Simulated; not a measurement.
# BaC2 (R-3m): phonon inputs changed, part 3 of 3

Aim: a phonon run on BaC2 (R-3m) at the usual settings, then tests of other inputs against it.

DFT PBEsol, scalar-relativistic, plane waves, PAW.

So far, highest frequency on the path or at a solved wavevector (cm⁻¹): step 3 (phonons on a q mesh) 1832.

**6. Test: no field response**

The change under test: no field response. 

The program solved the field response by itself, so the dipole term is present after all.

input.yaml reads:

```yaml
crystal:
  lattice:
    - [2.5416668573, 1.4674320443, 2.4540292503]
    - [-2.5416668573, 1.4674320443, 2.4540292503]
    - [0.0, -2.9348640885, 2.4540292504]
  atoms:
    - { symbol: Ba, position: [0.0, 0.0, 0.0] }
    - { symbol: C, position: [0.5859222677, 0.5859222677, 0.5859222677] }
    - { symbol: C, position: [0.4140777323, 0.4140777323, 0.4140777323] }
kpoints:
  mp_grid: { grid: [6, 6, 6] }
hamiltonian:
  xc: pbesol
scf:
  occupations: { method: fixed }
output:
  eigenvalues: true
phonons:
  method: dfpt
  qmesh: [2, 2, 2]
  temperatures: { t_max: 1000, t_step: 50 }
  qpath:
    path:
      - [[0.0, 0.0, 0.0], [0.5, 0.5, 0.5], [0.59495583, 0.40504417, 0.5]]
      - [[0.5, -0.40504417, 0.40504417], [0.5, 0.0, 0.0], [0.0, 0.0, 0.0], [0.45252209, -0.45252209, 0.0]]
      - [[0.54747791, 0.0, 0.45252209], [0.5, 0.0, 0.5], [0.0, 0.0, 0.0]]
    npoints: 10
```

Started as:

```console
> dft run input.yaml --threads 4 --pin off --max-ram 7168MiB --backend cpu --events-out ev --progress --plain --runs-dir out
```

Numbers of over 12 decimals in the logs are rounded to 6 here.

What it wrote:

```text
[...]
Crystal: 3 atoms, lattice volume = 54.917 Å³
Basis set: ecut = 420 eV, 1083 PW (Γ), exchange–correlation on 54×54×54 points (8 copies of the dense FFT grid, shifted against one another)
Bands: 13, of which v1, the nominal top of the filled ones, is band 9 counted from 1 (8 counted from 0)
Symmetry: 12 space group operations
k-points: 32 of 216
[...]
SCF iter   1: F=—  HF=-6355.443512 eV  |F-HF|=—  |Δ(HF+E_count)|=         —  Δρ=5.11e-3  dr2=1.28e-2  ethr=1.77e-3  ⟨swp⟩=4.2  Hψ=2363  notcnv=0  defer=49
[...]
SCF iter   9: F=-6355.441431 eV  HF=-6355.441431 eV  |F-HF|=5.46e-12  |Δ(HF+E_count)|=  3.64e-12  Δρ=8.26e-8  dr2=6.26e-12  ethr=1.00e-12  ⟨swp⟩=8.2  Hψ=2887  notcnv=0
SCF 1 converged in 9 iterations: F = -6355.441431 eV  dr2 = 6.26e-12
[...]
k-points: 68 of 216 (irreducible under 2 space group operations, time reversal used)
[...]
SCF iter   6: F=-6355.441431 eV  HF=-6355.441431 eV  |F-HF|=3.82e-11  |Δ(HF+E_count)|=  3.82e-11  Δρ=2.21e-7  dr2=4.85e-11  ethr=1.00e-12  ⟨swp⟩=4.9  Hψ=5377  notcnv=0
SCF 2 converged in 6 iterations: F = -6355.441431 eV  dr2 = 4.85e-11
[...]
Bands: 10, of which v1, the nominal top of the filled ones, is band 9 counted from 1 (8 counted from 0)
k-points: 60 of 512
[...]
Eigensolver: Dense (60 Hₖ)
SCF iter   1: F=—  HF=-6355.442181 eV  |F-HF|=—  |Δ(HF+E_count)|=         —  Δρ=1.90e-4  dr2=3.38e-6  ethr=1.00e-1
[...]
SCF iter   4: F=-6355.442184 eV  HF=-6355.442184 eV  |F-HF|=6.15e-10  |Δ(HF+E_count)|=   5.22e-8  Δρ=2.49e-6  dr2=1.23e-9  ethr=1.60e-9
SCF 1 converged in 4 iterations: F = -6355.442184 eV  dr2 = 1.23e-9
[...]
SCF converged after 9 iterations
Free energy (F): -6355.441431 eV
[...]
Internal energy: -6355.441431 eV  (E = F + TS)
E sigma→0 (E₀):  -6355.441431 eV
Fermi energy:    7.607914 eV
[...]
--- Band table (eV; the first three rows and the last of 32) ---
  k-point 0: bands = [... 5 lower, 5.1034, 5.4404, 6.7519, 6.7519, 8.7901, 8.7901, 12.8655, 12.8655]
  k-point 1: bands = [... 5 lower, 4.4465, 5.6707, 6.5829, 6.7235, 9.0438, 9.7597, 12.6525, 13.1808]
  k-point 2: bands = [... 5 lower, 3.6307, 5.6854, 6.2597, 6.8194, 9.7480, 11.7465, 12.0018, 13.5835]
  k-point 31: bands = [... 5 lower, 2.5204, 4.3342, 4.3342, 7.6079, 14.2079, 14.2079, 15.1551, 15.1551]
[...]
ASR residual: 7.729e-5 → 0.000e0 eV/Å²; symmetrization residual: 2.209e-7 eV/Å²
  ASR residual per site (eV/Å²): 8.21e-6 7.73e-5 7.73e-5
  Γ frequencies (cm⁻¹): 0.00 0.00 0.00 164.14 168.41 168.41 299.72 299.72 1823.93
[...]
ε∞ (high-frequency dielectric tensor):
        4.695344    -0.000000    -0.000000
       -0.000000     4.695344     0.000000
       -0.000000     0.000000     5.458745
[...]
Born effective charges Z* (e; rows j = field, columns β = displacement):
    site 0:
         2.79502   -0.00000   -0.00000
        -0.00000    2.79502   -0.00000
        -0.00000   -0.00000    2.67562
    site 1:
        -1.39751    0.00000    0.00000
         0.00000   -1.39751    0.00000
         0.00000    0.00000   -1.33781
    site 2:
        -1.39751    0.00000    0.00000
         0.00000   -1.39751    0.00000
         0.00000    0.00000   -1.33781
  Z* charge neutrality: 1.636e-3 e pre-enforcement
[...]
optical modes at Γ without the LO–TO term, one row a degenerate level:
      ω (cm⁻¹)  modes    IR ((D/Å)²/amu)
        164.14      1             8.0782
        168.41      2            17.6304
        299.72      2             0.0000
       1823.93      1             0.0000
  optical modes at Γ + LO–TO along q̂ = [1.0000, 0.0000, 0.0000]:
      ω (cm⁻¹)  modes    IR ((D/Å)²/amu)
        164.14      1             8.0782
        168.41      1             8.8152
        299.72      2             0.0000
        318.24      1             8.8152
       1823.93      1             0.0000
  optical modes at Γ + LO–TO along q̂ = [0.0000, 1.0000, 0.0000]:
      ω (cm⁻¹)  modes    IR ((D/Å)²/amu)
        164.14      1             8.0782
        168.41      1             8.8152
        299.72      2             0.0000
        318.24      1             8.8152
       1823.93      1             0.0000
  optical modes at Γ + LO–TO along q̂ = [0.0000, 0.0000, 1.0000]:
      ω (cm⁻¹)  modes    IR ((D/Å)²/amu)
        168.41      2            17.6304
        290.55      1             8.0782
        299.72      2             0.0000
       1823.93      1             0.0000
--- Phonons (arbitrary-q DFPT): 4 irreducible q on the 2×2×2 mesh ---
[...]
interpolated dispersion: 74 rows × 9 modes
[...]
```

Wall time 30 s (4 threads of Arm Neoverse V2, shared host); peak memory 0.59 GiB; 1.9 min of CPU time.

Numbers from this step:

- sum-rule residual before enforcement: 7.73e-5 eV/Å²
- logarithmic mean frequency: 201.1 cm⁻¹
- lowest optical zone-centre mode: 164.1 cm⁻¹
- zero-point energy per atom: 67.39 meV
- vibrational entropy at 300 K: 29.91 J/(mol atoms K)

Frequencies (cm⁻¹) solved at each irreducible wavevector; negative means imaginary. Frequencies by wavevector, by row:

| q in reciprocal lattice units | star | mode 1 | mode 2 | mode 3 | mode 4 | mode 5 | mode 6 | mode 7 | mode 8 | mode 9 |
| --- | --- | --- | --- | --- | --- | --- | --- | --- | --- | --- |
| 0 0 0 | 1 | 0 | 0 | 0 | 164.1 | 168.4 | 168.4 | 299.7 | 299.7 | 1824 |
| 0 0 -0.5 | 3 | 48.5 | 53.9 | 126.9 | 188.7 | 196.1 | 261.7 | 277.6 | 308 | 1827 |
| 0 -0.5 -0.5 | 3 | 45.7 | 94.7 | 102.1 | 157.8 | 216.4 | 232.5 | 252.2 | 296.6 | 1829 |
| -0.5 -0.5 -0.5 | 1 | 90 | 90 | 108.4 | 197.3 | 197.3 | 231.2 | 268.9 | 268.9 | 1832 |

Without the LO-TO term. Patterns of degenerate modes are one choice out of their space. Modes at Γ, with each element's share of the kinetic energy:

| mode | frequency (cm⁻¹) | symmetry | Ba % | C % |
| --- | --- | --- | --- | --- |
| 1 | 0.0 | acoustic | 85 | 15 |
| 2 | 0.0 | acoustic | 85 | 15 |
| 3 | 0.0 | acoustic | 85 | 15 |
| 4 | 164.1 | A2u | 15 | 85 |
| 5 | 168.4 | Eu | 15 | 85 |
| 6 | 168.4 | Eu | 15 | 85 |
| 7 | 299.7 | Eg | 0 | 100 |
| 8 | 299.7 | Eg | 0 | 100 |
| 9 | 1823.9 | A1g | 0 | 100 |

With no field response the modes on the same q mesh, paired by rank, move by less than 0.1 cm⁻¹.

**7. Test: Fermi-Dirac smearing 0.25 eV**

The change under test: Fermi-Dirac smearing 0.25 eV. Smearing changes how the states near the Fermi level or the gap screen a displacement. Against the base run the input also has no typed dielectric and Born tensors.

input.yaml, as its differences from that of step 6:

```diff
@@ -14,3 +14,3 @@
 scf:
-  occupations: { method: fixed }
+  occupations: { method: fermi_dirac, width: 0.25 }
 output:
```

What it wrote:

```text
[...]
band count auto-derived: 14 (N_el = 18.0; filled up to band 9; 13 by the electrons, moments and atoms)
[...]
Crystal: 3 atoms, lattice volume = 54.917 Å³
Basis set: ecut = 420 eV, 1083 PW (Γ), exchange–correlation on 54×54×54 points (8 copies of the dense FFT grid, shifted against one another)
Bands: 14, of which v1, the nominal top of the filled ones, is band 9 counted from 1 (8 counted from 0)
Symmetry: 12 space group operations
k-points: 32 of 216
[...]
SCF iter   1: F=—  HF=-6355.448377 eV  |F-HF|=—  |Δ(HF+E_count)|=         —  Δρ=5.28e-3  dr2=1.38e-2  ethr=1.77e-3  ⟨swp⟩=7.4  Hψ=3276  notcnv=0
[...]
SCF iter   8: F=-6355.445565 eV  HF=-6355.445565 eV  |F-HF|=4.55e-12  |Δ(HF+E_count)|=  2.67e-10  Δρ=1.06e-7  dr2=3.39e-12  ethr=1.00e-12  ⟨swp⟩=6.0  Hψ=2711  notcnv=0
SCF 1 converged in 8 iterations: F = -6355.445565 eV  dr2 = 3.39e-12
[...]
SCF iter  12: F=-6355.445565 eV  HF=-6355.445565 eV  |F-HF|=1.82e-12  |Δ(HF+E_count)|=  2.73e-12  Δρ=4.43e-10  dr2=1.14e-16  ethr=1.00e-12  ⟨swp⟩=1.0  Hψ=1035  notcnv=0
SCF 2 converged in 12 iterations: F = -6355.445565 eV  dr2 = 1.14e-16
Bands: 13, of which v1, the nominal top of the filled ones, is band 9 counted from 1 (8 counted from 0)
k-points: 68 of 216 (irreducible under 2 space group operations, time reversal used)
[...]
SCF iter   6: F=-6355.441431 eV  HF=-6355.441431 eV  |F-HF|=1.64e-11  |Δ(HF+E_count)|=  6.28e-11  Δρ=2.63e-7  dr2=1.99e-11  ethr=1.00e-12  ⟨swp⟩=5.6  Hψ=4691  notcnv=0
SCF 3 converged in 6 iterations: F = -6355.441431 eV  dr2 = 1.99e-11
[...]
Bands: 10, of which v1, the nominal top of the filled ones, is band 9 counted from 1 (8 counted from 0)
k-points: 60 of 512
[...]
Eigensolver: Dense (60 Hₖ)
SCF iter   1: F=—  HF=-6355.442181 eV  |F-HF|=—  |Δ(HF+E_count)|=         —  Δρ=1.90e-4  dr2=3.39e-6  ethr=1.00e-1
[...]
SCF iter   4: F=-6355.442184 eV  HF=-6355.442184 eV  |F-HF|=6.17e-10  |Δ(HF+E_count)|=   5.10e-8  Δρ=2.49e-6  dr2=1.24e-9  ethr=1.60e-9
SCF 1 converged in 4 iterations: F = -6355.442184 eV  dr2 = 1.24e-9
[...]
SCF converged after 8 iterations
Free energy (F): -6355.445565 eV
[...]
Internal energy: -6355.425931 eV  (E = F + TS)
E sigma→0 (E₀):  -6355.435748 eV
Entropy (-TS):   -0.019634 eV (-6.545 meV/atom)
Fermi energy:    8.372787 eV
[...]
--- Band table (eV; the first three rows and the last of 32) ---
  k-point 0: bands = [... 5 lower, 5.0954, 5.4329, 6.7451, 6.7451, 8.7887, 8.7887, 12.8646, 12.8646, ... 1 higher]
  k-point 1: bands = [... 5 lower, 4.4393, 5.6633, 6.5764, 6.7165, 9.0424, 9.7576, 12.6510, 13.1799, ... 1 higher]
  k-point 2: bands = [... 5 lower, 3.6244, 5.6786, 6.2536, 6.8115, 9.7469, 11.7437, 11.9993, 13.5820, ... 1 higher]
  k-point 31: bands = [... 5 lower, 2.5142, 4.3293, 4.3293, 7.5989, 14.2020, 14.2020, 15.1536, 15.1536, ... 1 higher]
[...]
ASR residual: 1.240e-4 → 0.000e0 eV/Å²; symmetrization residual: 4.048e-7 eV/Å²
  ASR residual per site (eV/Å²): 6.65e-5 1.24e-4 1.24e-4
  Γ frequencies (cm⁻¹): 0.00 0.00 0.00 164.59 170.06 170.06 297.31 297.31 1821.84
[...]
ε∞ (high-frequency dielectric tensor):
        4.695344    -0.000000    -0.000000
       -0.000000     4.695344     0.000000
       -0.000000     0.000000     5.458745
[...]
Born effective charges Z* (e; rows j = field, columns β = displacement):
    site 0:
         2.79502   -0.00000   -0.00000
        -0.00000    2.79502   -0.00000
        -0.00000   -0.00000    2.67562
    site 1:
        -1.39751    0.00000    0.00000
         0.00000   -1.39751    0.00000
         0.00000    0.00000   -1.33781
    site 2:
        -1.39751    0.00000    0.00000
        -0.00000   -1.39751    0.00000
         0.00000    0.00000   -1.33781
  Z* charge neutrality: 1.636e-3 e pre-enforcement
[...]
optical modes at Γ without the LO–TO term, one row a degenerate level:
      ω (cm⁻¹)  modes    IR ((D/Å)²/amu)
        164.59      1             8.0782
        170.06      2            17.6304
        297.31      2             0.0000
       1821.84      1             0.0000
  optical modes at Γ + LO–TO along q̂ = [1.0000, 0.0000, 0.0000]:
      ω (cm⁻¹)  modes    IR ((D/Å)²/amu)
        164.59      1             8.0782
        170.06      1             8.8152
        297.31      2             0.0000
        319.12      1             8.8152
       1821.84      1             0.0000
  optical modes at Γ + LO–TO along q̂ = [0.0000, 1.0000, 0.0000]:
      ω (cm⁻¹)  modes    IR ((D/Å)²/amu)
        164.59      1             8.0782
        170.06      1             8.8152
        297.31      2             0.0000
        319.12      1             8.8152
       1821.84      1             0.0000
  optical modes at Γ + LO–TO along q̂ = [0.0000, 0.0000, 1.0000]:
      ω (cm⁻¹)  modes    IR ((D/Å)²/amu)
        170.06      2            17.6304
        290.80      1             8.0782
        297.31      2             0.0000
       1821.84      1             0.0000
--- Phonons (arbitrary-q DFPT): 4 irreducible q on the 2×2×2 mesh ---
[...]
interpolated dispersion: 74 rows × 9 modes
[...]
```

It took 33 s on 4 threads; peak memory 0.61 GiB; 2 min of CPU time.

Numbers from this step:

```yaml
gap_on_the_k_mesh: 1.190 eV
sum_rule_residual_before_enforcement: 1.24e-4 eV/Å²
highest_frequency_on_the_path_or_at_a_solved_wavevector: 1831 cm⁻¹
mean_frequency: 362 cm⁻¹
debye_temperature_second_moment: 1183 K
highest_optical_mode_at_the_zone_centre_no_lo_to_term: 1822 cm⁻¹
lowest_optical_zone_centre_mode: 164.6 cm⁻¹
top_of_the_zone_centre_spectrum_with_the_field: 1822 cm⁻¹
lowest_mode_on_the_q_mesh_acoustic_modes_at_gamma_apart: 46.46 cm⁻¹
zero_point_energy_per_atom: 67.33 meV
heat_capacity_at_300_k: 20.64 J/(mol atoms K)
edges_of_the_widest_gap_between_branches_on_path_and_mesh: 319.2, 1822 cm⁻¹
```

Frequencies (cm⁻¹) solved at each irreducible wavevector; negative means imaginary. Frequencies by wavevector, by row:

| q in reciprocal lattice units | star | mode 1 | mode 2 | mode 3 | mode 4 | mode 5 | mode 6 | mode 7 | mode 8 | mode 9 |
| --- | --- | --- | --- | --- | --- | --- | --- | --- | --- | --- |
| 0 0 0 | 1 | 0 | 0 | 0 | 164.6 | 170.1 | 170.1 | 297.3 | 297.3 | 1822 |
| 0 0 -0.5 | 3 | 48.9 | 54.1 | 125.5 | 189.2 | 195.9 | 259.9 | 277.7 | 306.7 | 1825 |
| 0 -0.5 -0.5 | 3 | 46.5 | 95 | 102.2 | 159 | 216.8 | 231.3 | 251.9 | 294.4 | 1828 |
| -0.5 -0.5 -0.5 | 1 | 90.3 | 90.3 | 108.3 | 201.1 | 201.1 | 231.1 | 268 | 268 | 1831 |

Without the LO-TO term. Patterns of degenerate modes are one choice out of their space. Modes at Γ, with each element's share of the kinetic energy:

| mode | frequency (cm⁻¹) | symmetry | Ba % | C % |
| --- | --- | --- | --- | --- |
| 1 | 0.0 | acoustic | 85 | 15 |
| 2 | 0.0 | acoustic | 85 | 15 |
| 3 | 0.0 | acoustic | 85 | 15 |
| 4 | 164.6 | A2u | 15 | 85 |
| 5 | 170.1 | Eu | 15 | 85 |
| 6 | 170.1 | Eu | 15 | 85 |
| 7 | 297.3 | Eg | 0 | 100 |
| 8 | 297.3 | Eg | 0 | 100 |
| 9 | 1821.8 | A1g | 0 | 100 |

With Fermi-Dirac smearing 0.25 eV the modes on the same q mesh, paired by rank, move by up to 3.8 cm⁻¹.

**8. Outcome**

- highest optical mode at the zone centre (no LO-TO term), base: 1824 cm⁻¹
- lowest optical zone-centre mode, base: 164 cm⁻¹
- highest optical mode at the zone centre (no LO-TO term), a typed displacement of 0.08 Å: 1824 cm⁻¹
- lowest optical zone-centre mode, a typed displacement of 0.08 Å: 164 cm⁻¹
- highest optical mode at the zone centre (no LO-TO term), no field response: 1824 cm⁻¹
- lowest optical zone-centre mode, no field response: 164 cm⁻¹
- highest optical mode at the zone centre (no LO-TO term), Fermi-Dirac smearing 0.25 eV: 1822 cm⁻¹
- lowest optical zone-centre mode, Fermi-Dirac smearing 0.25 eV: 165 cm⁻¹

In words: Of the tests that ran, the largest move (3.8 cm⁻¹) comes with Fermi-Dirac smearing 0.25 eV. With finite displacements in the unit cell alone the run was refused at the start: finite displacements without a supercell. With finite displacements and a typed displacement of 0.08 Å in place of linear response, the modes at Γ move by up to 0.1 cm⁻¹. The program judged the typed step too long and went on with 0.005 Å, as its log says. With no field response the modes on the same q mesh, paired by rank, move by less than 0.1 cm⁻¹. With Fermi-Dirac smearing 0.25 eV the modes on the same q mesh, paired by rank, move by up to 3.8 cm⁻¹. With the field response the log warns that the k mesh is coarse for the force constants too, so the frequencies may not be converged. The q mesh stands for a supercell only 7.7 Å across, so branches between the solved wavevectors are rough. The program warns that the interpolation holds no quadrupole term, so branches close to Γ can be off in this crystal. Spin-orbit coupling is left out, which can matter for the heavy elements here. These are harmonic frequencies at zero temperature: anharmonic shifts, linewidths and thermal expansion are left out.

[Logs are printed without paths, hosts, clocks, repeated set-up lines and the standing remarks that a program may print on its own settings, such as how far it seeks lower states.]

[Hosts, paths, dates, database ids (printed as entryN), source tags and the programs' standing remarks are cut or masked in the printed files.]
